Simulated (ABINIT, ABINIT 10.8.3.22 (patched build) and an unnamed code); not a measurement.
## Excitons of CsH (Pm-3m): kernels and approximations

Aim: the absorption spectrum of CsH (Pm-3m) with electron-hole interaction, and what each part of the kernel does.

Main program and level: ABINIT 10.8.3.22 (patched build) and the unnamed code; LDA and many-body steps on it, plane waves.

**1. The structure**

The structure is cubic, space group Pm-3m (No. 221). Conventional cell: a = 3.818 Å, b = 3.818 Å, c = 3.818 Å, α = 90.00°, β = 90.00°, γ = 90.00°. Nearest to Cs lie 8 H at 3.31 Å. H has 8 Cs at 3.31 Å nearest. Farther neighbours are not listed.

The cell and positions are those that the Materials Project relaxed with its own functionals (PBE, PBE+U or r2SCAN), kept fixed. Spin-orbit coupling is left out unless a step names it.

**2. Empty states on the mesh, 4×4×4 mesh, 36 bands**

This step: ABINIT 10.8.3.22 (patched build); DFT, LDA, plane waves, norm-conserving pseudopotentials.

The sums over transitions need many empty states on a uniform mesh; this step solves for them.

Input file run.abi:

```
acell 3*1.0 Angstrom
rprim 
  3.818408540000 0.000000000000 0.000000000000
  0.000000000000 3.818408540000 0.000000000000
  0.000000000000 0.000000000000 3.818408540000
ntypat 2
znucl 55 1
natom 2
typat 1 2
xred 
  0.000000000000 0.000000000000 0.000000000000
  0.500000000000 0.500000000000 0.500000000000
pp_dirpath "pseudos"
pseudos "Cs.upf, H.upf"
ecut 31
ngkpt 4 4 4
nshiftk 1
shiftk 0 0 0
kptopt 1
chksymbreak 0
iscf -2
irdden 1
istwfk *1
nband 36
nbdbuf 4
tolwfr 1e-09
nstep 60
prtvol 0
indata_prefix "in"
outdata_prefix "out"
tmpdata_prefix "tmp"
```

Run with:

```bash
abinit run.abi > log
```

Numbers of over 12 decimals in the logs are rounded to 6 here.

Output:

```text
.Version 10.8.3.22 of ABINIT. v10.8.2 released Aug 2026.

 Symmetries : space group Pm -3 m (#221); Bravais cP (primitive cubic)
[... echo of the input left out ...]
== DATASET  1 ==================================================================
-   mpi_nproc: 1, omp_nthreads: -1 (-1 if OMP is not activated)

--- !DatasetInfo
iteration_state: {dtset: 1, }
dimensions: {natom: 2, nkpt: 10, mband: 36, nsppol: 1, nspinor: 1, nspden: 1, mpw: 3136, }
cutoff_energies: {ecut:  31.0, pawecutdg:  -1.0, }
[...]
0.53651    0.62005    0.65096    0.65096    0.69280    0.69280    0.69280    0.87511
   0.87511    0.87511    0.92479    0.95747    0.95747    0.95747    0.97717    0.97717
   0.97717    1.13198    1.13198    1.14595
 prteigrs : prtvol=0 or 1, do not print more k-points.

== END DATASET(S) ==============================================================
================================================================================

 -outvars: echo values of variables after computation  --------
            nband          36
             nkpt          10
          spgroup         221
 [... the other variables as echoed above ...]

 Calculation completed.
```

It took 18 s on 1 MPI rank of Arm Neoverse V2, shared host; peak memory 0.07 GiB.

Numbers from this step:

| Quantity | Value |
| --- | --- |
| gap | 2.297 eV |
| k of the valence top | 0.5, 0.5, 0.5 |
| k of the conduction bottom | 0.5, 0, 0 |
| least direct gap | 2.488 eV |
| k points computed | 10 |
| lowest point of the top converged band, above the valence top | 23.94 eV |

On this mesh the gap is 2.297 eV.

The density comes from a self-consistent run that is not shown.

**3. Screening, 4×4×4 mesh, 32 bands, screening to 98 eV**

The RPA dielectric matrix is built and inverted for each q.

This step: RPA screening on LDA, plane waves, norm-conserving pseudopotentials.

run.abi, as its differences from that of step 2:

```diff
@@ -20,10 +20,11 @@
 chksymbreak 0
-iscf -2
-irdden 1
 istwfk *1
-nband 36
-nbdbuf 4
-tolwfr 1e-09
-nstep 60
-prtvol 0
+occopt 1
+irdwfk 1
+optdriver 3
+nband 32
+ecuteps 3.6
+inclvkb 2
+awtr 1
+symchi 1
 indata_prefix "in"
```

Run with:

```bash
abinit run.abi > log
```

Output:

```text
.Version 10.8.3.22 of ABINIT. v10.8.2 released Aug 2026.

 Symmetries : space group Pm -3 m (#221); Bravais cP (primitive cubic)
[... echo of the input left out ...]
== DATASET  1 ==================================================================
-   mpi_nproc: 1, omp_nthreads: -1 (-1 if OMP is not activated)

--- !DatasetInfo
iteration_state: {dtset: 1, }
dimensions: {natom: 2, nkpt: 10, mband: 32, nsppol: 1, nspinor: 1, nspden: 1, mpw: 3136, }
cutoff_energies: {ecut:  31.0, pawecutdg:  -1.0, }
[...]
--------------------------------------------------------------------------------
[... chi0 elements left out ...]
 For q-point:  0.000010 0.000020 0.000030
  dielectric constant =   3.8278
  dielectric constant without local fields =   4.3524

  Average fulfillment of the sum rule on Im[epsilon] for q-point    1 :     58.64  [%]
[... wings left out ...]
  q-point number  2        q = ( 0.250000, 0.000000, 0.000000) [r.l.u.]
--------------------------------------------------------------------------------
[... chi0 elements left out ...]
  Average fulfillment of the sum rule on Im[epsilon] for q-point    2 :     90.27  [%]

 [... 8 further q-points ...]
```

The job ended after 9.6 s (1 MPI rank; peak memory 0.17 GiB).

This step gave:

- ε∞ with local fields, on this mesh, along the program's q direction: 3.828
- the same without local fields: 4.352
- plasma frequency: 15.74 eV
- plane waves in the screening matrix: 123

Local fields lower ε∞ by 12 %. On a Γ-centred mesh this coarse the value itself is usually too large, while a short band sum pulls it down.

**4. Self-energy, 4×4×4 mesh, 32 bands, screening to 98 eV**

The self-energy is evaluated for the states that the input lists, and the levels follow from it, in one-shot runs by the linearised quasiparticle equation.

This step: G0W0 on LDA, plane waves, norm-conserving pseudopotentials.

run.abi, as its differences from that of step 3:

```diff
@@ -23,8 +23,19 @@
 irdwfk 1
-optdriver 3
+optdriver 4
 nband 32
+gwcalctyp 0
+ecutsigx 31
+symsigma 1
+nkptgw 3
+kptgw 
+  0.5000000000 0.5000000000 0.5000000000
+  0.5000000000 0.0000000000 0.0000000000
+  0.0000000000 0.0000000000 0.0000000000
+bdgw 
+  2 8
+  3 7
+  2 7
 ecuteps 3.6
-inclvkb 2
-awtr 1
-symchi 1
+irdscr 1
+ppmodel 1
 indata_prefix "in"
```

Run with:

```bash
abinit run.abi > log
```

Output:

```text
.Version 10.8.3.22 of ABINIT. v10.8.2 released Aug 2026.

 Symmetries : space group Pm -3 m (#221); Bravais cP (primitive cubic)
[... echo of the input left out ...]
== DATASET  1 ==================================================================
-   mpi_nproc: 1, omp_nthreads: -1 (-1 if OMP is not activated)

--- !DatasetInfo
iteration_state: {dtset: 1, }
dimensions: {natom: 2, nkpt: 10, mband: 32, nsppol: 1, nspinor: 1, nspden: 1, mpw: 3136, }
cutoff_energies: {ecut:  31.0, pawecutdg:  -1.0, }
[...]
Band     E0 <VxcDFT>   SigX SigC(E0)      Z dSigC/dE  Sig(E)    E-E0       E
[...]
6   5.759  -8.498  -3.789  -3.163   0.822  -0.217  -7.228   1.270   7.029
        7   5.759  -8.498  -3.789  -3.163   0.822  -0.217  -7.228   1.270   7.029

== END DATASET(S) ==============================================================
================================================================================

 -outvars: echo values of variables after computation  --------
           etotal      0.0000000000E+00
            nband          32
             nkpt          10
          spgroup         221
 [... the other variables as echoed above ...]

 Calculation completed.
```

Run time: 7.2 s. Hardware: 1 MPI rank; peak memory 0.18 GiB.

This step gave:

| Property | Result |
| --- | --- |
| G0W0 gap on the points computed | 4.232 eV |
| starting gap on the mesh | 2.297 eV |
| k of the valence top | 0.5, 0.5, 0.5 |
| k of the conduction bottom | 0.5, 0, 0 |
| least direct G0W0 gap on the computed points | 4.376 eV |

The gap on the mesh goes from 2.30 eV to 4.23 eV, a correction of +1.93 eV.

The gap opens by 1.935 eV; the next steps shift the empty bands rigidly by 1.935 eV.

**5. Excitons**

Optical absorption needs the electron-hole interaction, solved here in a basis of vertical transitions on the mesh.

This step: Bethe-Salpeter equation on LDA with a scissors shift, plane waves, norm-conserving pseudopotentials.

run.abi, as its differences from that of step 4:

```diff
@@ -23,19 +23,17 @@
 irdwfk 1
-optdriver 4
-nband 32
-gwcalctyp 0
-ecutsigx 31
-symsigma 1
-nkptgw 3
-kptgw 
-  0.5000000000 0.5000000000 0.5000000000
-  0.5000000000 0.0000000000 0.0000000000
-  0.0000000000 0.0000000000 0.0000000000
-bdgw 
-  2 8
-  3 7
-  2 7
+optdriver 99
+bs_calctype 1
+mbpt_sciss 1.935 eV
+bs_loband 4
+nband 11
+bs_exchange_term 1
+bs_coulomb_term 11
+bs_coupling 0
+bs_algorithm 1
+bs_freq_mesh 0 10 0.1 eV
+zcut 0.15 eV
 ecuteps 3.6
+ecutwfn 15.5
+inclvkb 2
 irdscr 1
-ppmodel 1
 indata_prefix "in"
```

Run with:

```bash
abinit run.abi > log
```

Output:

```text
.Version 10.8.3.22 of ABINIT. v10.8.2 released Aug 2026.

 Symmetries : space group Pm -3 m (#221); Bravais cP (primitive cubic)
[... echo of the input left out ...]
== DATASET  1 ==================================================================
-   mpi_nproc: 1, omp_nthreads: -1 (-1 if OMP is not activated)

--- !DatasetInfo
iteration_state: {dtset: 1, }
dimensions: {natom: 2, nkpt: 10, mband: 11, nsppol: 1, nspinor: 1, nspden: 1, mpw: 1108, }
cutoff_energies: {ecut:  15.5, pawecutdg:  -1.0, }
electrons: {nelect:   1.00000000E+01, charge:   0.00000000E+00, occopt:   1.00000000E+00, tsmear:   1.00000000E-02, }

 Exciton: Calculation of dielectric properties by solving the Bethe-Salpeter equation
 in frequency domain and reciprocal space on a transitions basis set.
 Based on a program developed by L. Reining, V. Olevano, F. Sottile,
 S. Albrecht, and G. Onida. Incorporated in ABINIT by M. Giantomassi.

.Using double precision arithmetic ; gwpc =  8

[... cell and pseudopotentials left out ...]
--------------------------------------------------------------------------------

 ==== K-mesh for the wavefunctions ====
 Number of points in the irreducible wedge :    10
[... list of points left out ...]
 Together with 48 symmetry operations and time-reversal symmetry
 yields    64 points in the full Brillouin Zone.

 ==== Q-mesh for the screening function ====
 Number of points in the irreducible wedge :    10
[... list of points left out ...]
 Together with 48 symmetry operations and time-reversal symmetry
 yields    64 points in the full Brillouin Zone.

 vcoul_init : cutoff-mode = AUXILIARY_FUNCTION
 q-points for optical limit:   1
     1)      0.000010    0.000020    0.000030
 setmesh: FFT mesh size selected  =    20x   20x   20
          total number of points  =         8000

 ==== Fundamental parameters for the solution of the Bethe-Salpeter equation: ====
 Algorithm: Direct diagonalization.
 Dimension of the v, W matrices,  npweps  = 123
 Cutoff for the wavefunctions,    npwwfn  = 1045
 Number of k-points in the IBZ,   nkibz   = 10
 Highest empty band included,     nband   = 11
 === Spin UP ===
 Number of resonant transitions          768
 Lowest occupied state                   4
 Highest occupied state                  5
 Lowest unoccupied state                 6
 Highest unoccupied state                11
 Minimum frequency [eV]           Emin    =   0.00
 Maximum frequency [eV]           Emax    =  10.00
 Frequency step [eV]              dE      =   0.10
 Lorentzian broadening [eV]       eta     =   0.15
 RPA L0 with KS energies and KS wavefunctions
 Scissors operator energy [eV] =          1.94
 Local fields effects (v term) included
 Excitonic effects (W term) included
 Full W_GG' included
 W is read from an external SCR file
 Resonant-only calculation (Hermitian case)

 Calculating epsilon_Macro(q-->0,w), along the following directions:
 q = (  1.148422  0.000000  0.000000) [r.l.u.]
 q = (  0.000000  1.148422  0.000000) [r.l.u.]
 q = (  0.000000  0.000000  1.148422) [r.l.u.]
 q = (  1.148422  0.000000  0.000000) [r.l.u.]
 q = (  0.000000  1.148422  0.000000) [r.l.u.]
 q = (  0.000000  0.000000  1.148422) [r.l.u.]
 Number of electrons calculated from density =    9.9998; Expected =   10.0000
 average of density, n =  0.026616
 r_s =    2.0777
 omega_plasma =   15.7373 [eV]

. Writing resonant excitonic Hamiltonian on file out_BSR; file size=   0.00 [Gb].
 Direct diagonalization of the resonant excitonic Hamiltonian, Matrix size= 768
. Using LAPACK sequential version.
 Excitonic eigenvalues in eV up to n=   32
   3.73597   3.73651   3.73781   3.81742   3.81765   3.81782   5.18577   5.18926
   5.19347   5.23453   5.23614   5.27324   5.27790   5.31071   5.31147   5.35069
   5.35121   5.35445   5.41482   5.41498   5.43920   5.43953   5.44056   5.46883
   5.48617   5.49821   5.55532   5.55692   5.55704   5.55989   5.56118   5.56441

 First excitonic eigenvalue=    3.74 [eV]
 Last  excitonic eigenvalue=   20.95 [eV]

 GW  direct gap       4.42  0.00 [eV]
 EXC direct gap       3.74  0.00 [eV]
 EXC binding energy   0.69  0.00 [eV]

 Excitonic eigenvalues up to the GW energy gap [eV]
  1 (  3.74  0.00)
  2 (  3.74  0.00)
  3 (  3.74  0.00)
  4 (  3.82  0.00)
  5 (  3.82  0.00)
  6 (  3.82  0.00)

 Macroscopic dielectric function:
 omega [eV] <KS_RPA_nlf>  <GW_RPA_nlf>  <BSE>
   0.0000   3.8008   0.0000   2.9793   0.0000   3.3497   0.0000
   0.1000   3.8026   0.0055   2.9798   0.0014   3.3506   0.0025
   0.2000   3.8080   0.0111   2.9812   0.0028   3.3531   0.0050
   0.3000   3.8172   0.0168   2.9835   0.0042   3.3572   0.0076
   0.4000   3.8302   0.0227   2.9868   0.0056   3.3631   0.0102
   0.5000   3.8473   0.0290   2.9910   0.0071   3.3707   0.0128
   0.6000   3.8686   0.0358   2.9962   0.0086   3.3801   0.0156
   0.7000   3.8945   0.0431   3.0024   0.0101   3.3914   0.0184
   0.8000   3.9254   0.0511   3.0097   0.0117   3.4046   0.0214
   0.9000   3.9619   0.0602   3.0180   0.0133   3.4198   0.0245

 Writing KS-RPA macroscopic dielectric function without local fields to file: out_RPA_NLF_MDF
 Writing GW-RPA macroscopic dielectric function without local fields to file: out_GW_NLF_MDF
 Writing EXC Macroscopic dielectric function to file: out_EXC_MDF

== END DATASET(S) ==============================================================
================================================================================

 -outvars: echo values of variables after computation  --------
           etotal      0.0000000000E+00
            nband          11
             nkpt          10
          spgroup         221
 [... the other variables as echoed above ...]

 Calculation completed.
```

Run time: 28 s. Hardware: 1 MPI rank; peak memory 0.08 GiB.

This step gave:

```
direct gap of the transition levels                            : 4.423 eV
transitions in the window                                      : 768
first strong exciton (over a fiftieth of the strongest listed) : 3.736 eV
lowest state                                                   : 3.736 eV
binding of the lowest state below the direct gap               : 0.6868 eV
Coulomb term of one mesh cell                                  : 0.6995 eV
```

The binding is 0.98 times the screened Coulomb term of one mesh cell (0.70 eV), so it is not shown settled.

The lowest state lies at 3.736 eV, 0.687 eV under the direct gap.

Lines within 3 meV are set at the lowest of them, and the highest group, which the list may cut short, is left out. Lines of the exciton spectrum (strongest = 100):

| position (eV) | lines merged | oscillator strength, relative |
| --- | --- | --- |
| 3.736 | 3 | 100 |
| 3.817 | 3 | 26 |
| 5.186 | 1 | 13 |
| 5.189 | 1 | 17 |
| 5.194 | 1 | 8.9 |
| 5.234 | 2 | 0.2 |
| 5.273 | 1 | 0.0 |
| 5.278 | 1 | 4.0 |
| 5.311 | 2 | 5.9 |

Mean over the three Cartesian directions of q; broadening 0.15 eV; transition window only. Limits: finite bands, cutoff and mesh; no spin-orbit coupling; coarse k mesh; exciton not shown settled in the k mesh. The ε₂ by photon energy; read off at these points:

| photon energy (eV) | BSE | no electron-hole interaction | Kohn-Sham, no shift |
| --- | --- | --- | --- |
| 0.00 | 0 | 0 | 0 |
| 0.30 | 0.0076 | 0.0042 | 0.0168 |
| 0.50 | 0.0128 | 0.0071 | 0.029 |
| 0.80 | 0.0214 | 0.0117 | 0.0511 |
| 1.10 | 0.0313 | 0.0167 | 0.0822 |
| 1.40 | 0.0435 | 0.0225 | 0.133 |
| 1.60 | 0.0536 | 0.0269 | 0.192 |
| 1.90 | 0.0733 | 0.0348 | 0.387 |
| 2.20 | 0.103 | 0.0449 | 1.18 |
| 2.40 | 0.132 | 0.0535 | 3.82 |
| 2.70 | 0.204 | 0.0708 | 2.70 |
| 3.00 | 0.364 | 0.0972 | 0.739 |
| 3.20 | 0.619 | 0.124 | 0.549 |
| 3.50 | 2.20 | 0.195 | 0.632 |
| 3.80 | 7.10 | 0.365 | 1.37 |
| 4.10 | 1.48 | 1.01 | 4.80 |
| 4.30 | 0.835 | 3.08 | 8.95 |
| 4.60 | 0.741 | 3.35 | 3.79 |
| 4.90 | 1.40 | 0.819 | 3.39 |
| 5.10 | 3.52 | 0.572 | 2.48 |
| 5.40 | 7.75 | 0.610 | 1.47 |
| 5.50 | 8.55 | 0.712 | 1.09 |
| 5.70 | 5.77 | 1.21 | 1.01 |
| 5.90 | 2.85 | 2.97 | 1.78 |
| 6.20 | 2.65 | 8.20 | 4.16 |
| 6.50 | 1.99 | 4.37 | 4.93 |
| 6.80 | 1.04 | 3.57 | 1.75 |
| 7.00 | 1.41 | 2.49 | 2.15 |
| 7.30 | 5.57 | 1.71 | 0.855 |
| 7.60 | 3.90 | 0.982 | 0.804 |
| 7.80 | 2.70 | 1.54 | 1.46 |
| 8.10 | 1.22 | 4.40 | 1.42 |
| 8.40 | 1.29 | 4.85 | 0.695 |
| 8.60 | 0.654 | 2.53 | 0.335 |
| 8.90 | 0.751 | 2.11 | 0.210 |
| 9.10 | 1.55 | 1.47 | 0.199 |
| 9.20 | 1.50 | 0.963 | 0.211 |
| 9.50 | 0.506 | 0.741 | 0.343 |
| 9.70 | 0.303 | 1.34 | 0.559 |
| 10.00 | 0.201 | 1.50 | 0.612 |

**6. Triplet (no exchange term)**

run.abi, as its differences from that of step 5:

```diff
@@ -27,4 +27,4 @@
 bs_loband 4
-nband 11
-bs_exchange_term 1
+nband 8
+bs_exchange_term 0
 bs_coulomb_term 11
@@ -32,3 +32,3 @@
 bs_algorithm 1
-bs_freq_mesh 0 10 0.1 eV
+bs_freq_mesh 0 8 0.05 eV
 zcut 0.15 eV
```

Run with:

```bash
abinit run.abi > log
```

Output:

```text
.Version 10.8.3.22 of ABINIT. v10.8.2 released Aug 2026.

 Symmetries : space group Pm -3 m (#221); Bravais cP (primitive cubic)
[... echo of the input left out ...]
== DATASET  1 ==================================================================
-   mpi_nproc: 1, omp_nthreads: -1 (-1 if OMP is not activated)

--- !DatasetInfo
iteration_state: {dtset: 1, }
dimensions: {natom: 2, nkpt: 10, mband: 8, nsppol: 1, nspinor: 1, nspden: 1, mpw: 1108, }
cutoff_energies: {ecut:  15.5, pawecutdg:  -1.0, }
electrons: {nelect:   1.00000000E+01, charge:   0.00000000E+00, occopt:   1.00000000E+00, tsmear:   1.00000000E-02, }

 Exciton: Calculation of dielectric properties by solving the Bethe-Salpeter equation
 in frequency domain and reciprocal space on a transitions basis set.
 Based on a program developed by L. Reining, V. Olevano, F. Sottile,
 S. Albrecht, and G. Onida. Incorporated in ABINIT by M. Giantomassi.

.Using double precision arithmetic ; gwpc =  8

[... cell and pseudopotentials left out ...]
--------------------------------------------------------------------------------

 ==== K-mesh for the wavefunctions ====
 Number of points in the irreducible wedge :    10
[... list of points left out ...]
 Together with 48 symmetry operations and time-reversal symmetry
 yields    64 points in the full Brillouin Zone.

 ==== Q-mesh for the screening function ====
 Number of points in the irreducible wedge :    10
[... list of points left out ...]
 Together with 48 symmetry operations and time-reversal symmetry
 yields    64 points in the full Brillouin Zone.

 vcoul_init : cutoff-mode = AUXILIARY_FUNCTION
 q-points for optical limit:   1
     1)      0.000010    0.000020    0.000030
 setmesh: FFT mesh size selected  =    20x   20x   20
[...]
average of density, n =  0.026616
 r_s =    2.0777
 omega_plasma =   15.7373 [eV]

. Writing resonant excitonic Hamiltonian on file out_BSR; file size=   0.00 [Gb].
 Direct diagonalization of the resonant excitonic Hamiltonian, Matrix size= 384
. Using LAPACK sequential version.
 Excitonic eigenvalues in eV up to n=   32
   3.68602   3.68704   3.69032   3.80838   3.80863   3.80867   5.09643   5.11411
   5.13145   5.23823   5.24153   5.26724   5.27360   5.27701   5.27928   5.30543
   5.31211   5.34673   5.34775   5.35490   5.40274   5.41012   5.41187   5.43964
   5.44231   5.45132   5.47772   5.55553   5.55815   5.56094   5.56259   5.56566

 First excitonic eigenvalue=    3.69 [eV]
 Last  excitonic eigenvalue=   16.17 [eV]

 GW  direct gap       4.42  0.00 [eV]
 EXC direct gap       3.69  0.00 [eV]
 EXC binding energy   0.74  0.00 [eV]

 Excitonic eigenvalues up to the GW energy gap [eV]
  1 (  3.69  0.00)
  2 (  3.69  0.00)
  3 (  3.69  0.00)
  4 (  3.81  0.00)
  5 (  3.81  0.00)
  6 (  3.81  0.00)

 Macroscopic dielectric function:
 omega [eV] <KS_RPA_nlf>  <GW_RPA_nlf>  <BSE>
   0.0000   3.4740   0.0000   2.7095   0.0000   3.1324   0.0000
   0.0500   3.4744   0.0027   2.7096   0.0007   3.1327   0.0014
   0.1000   3.4758   0.0054   2.7099   0.0013   3.1334   0.0027
[...]
0.4000   3.5027   0.0222   2.7166   0.0054   3.1471   0.0112
   0.4500   3.5105   0.0252   2.7185   0.0061   3.1511   0.0127

 Writing KS-RPA macroscopic dielectric function without local fields to file: out_RPA_NLF_MDF
 Writing GW-RPA macroscopic dielectric function without local fields to file: out_GW_NLF_MDF
 Writing EXC Macroscopic dielectric function to file: out_EXC_MDF

== END DATASET(S) ==============================================================
================================================================================

 -outvars: echo values of variables after computation  --------
           etotal      0.0000000000E+00
            nband           8
             nkpt          10
          spgroup         221
 [... the other variables as echoed above ...]

 Calculation completed.
```

It took 8.3 s on 1 MPI rank; peak memory 0.07 GiB.

The lowest triplet lies at 3.686 eV; without spin-orbit coupling triplets are dark, so no spectrum is read.

[end of part 1 of 3]

[Paths, hosts, dates, memory and timing lines, banners, echoed tables and standing remarks are left out of the program output.]

[Logs are printed without paths, hosts, clocks, repeated set-up lines and the standing remarks that a program may print on its own settings, such as how far it seeks lower states.]

[Runs of the session that timed out or met a known fault of the program may be left out.]

[Hosts, paths, dates, database ids (printed as entryN), source tags and the programs' standing remarks are cut or masked in the printed files.]

[G0W0 gaps are taken among the corrected bands and points alone; a level outside them can change the order at an edge.]

[Where the unnamed code stands beside ABINIT at settings called matched, ABINIT's density can come from a denser mesh and the files from another edition; pairs whose starting gaps differed by over 0.03 eV were left out, so agreement reads better than it is.]
